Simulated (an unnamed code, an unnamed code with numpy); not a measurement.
Records of electronic-structure calculations.

```cif
data_hfo2
_symmetry_space_group_name_H-M 'Fm-3m'
_symmetry_Int_Tables_number 225
_cell_length_a 5.1150
_cell_length_b 5.1150
_cell_length_c 5.1150
_cell_angle_alpha 90.000
_cell_angle_beta 90.000
_cell_angle_gamma 90.000
_cell_volume 133.82
loop_
_atom_site_label
_atom_site_type_symbol
_atom_site_symmetry_multiplicity
_atom_site_Wyckoff_symbol
_atom_site_fract_x
_atom_site_fract_y
_atom_site_fract_z
_atom_site_occupancy
Hf1 Hf 4 a 0.00000 0.00000 0.00000 1
O1 O 8 c 0.25000 0.75000 0.75000 1
_calc_subject 'HfO2: band edges, effective masses and transport'
_calc_method 'DFT LDA, scalar-relativistic, plane waves, PAW; PAW set soft_1'
_calc_program 'unnamed code and the unnamed code with numpy post-processing'
_calc_settings_of_one_run 'cutoff 420 eV, 8×8×8 k-mesh, Gaussian occupations, smearing width 0.01 eV, PAW set soft 1'
_calc_cost '6 runs, 6.9 s in all on 4 threads of Arm Neoverse V1, shared host (the runs of this entry)'
_calc_notes 'Semilocal functionals usually give gaps that are too small, and light masses that are too light along with them. Spin–orbit coupling is left out, which can shift and split bands of the heavier elements. The cell is held at the given size, where this functional leaves a pressure of -16.5 GPa; gaps, masses and elastic constants belong to that cell.'
_calc_gap '3.506 eV, direct'
_calc_valence_band_maximum 'X'
_calc_conduction_band_minimum 'X'
_calc_electron_masses_m '0.71, 0.71, 1.18'
_calc_electron_valleys '3'
_calc_hole_masses_m '0.284, 3.16, 3.16'
_calc_hole_valleys '3'
_calc_seebeck_coefficient_at_300_k_n_type_1e19_cm_minus3_x_y_z '-373, -373, -373 µV/K'
_calc_seebeck_coefficient_at_300_k_p_type_1e19_cm_minus3_x_y_z '432, 432, 432 µV/K'
```

[Launcher and loader lines and one remark on files are left out of these logs.]

[Logs are printed without paths, hosts, clocks, repeated set-up lines and the standing remarks that a program may print on its own settings, such as how far it seeks lower states.]

[Hosts, paths, dates, database ids (printed as entryN), source tags and the programs' standing remarks are cut or masked in the printed files.]
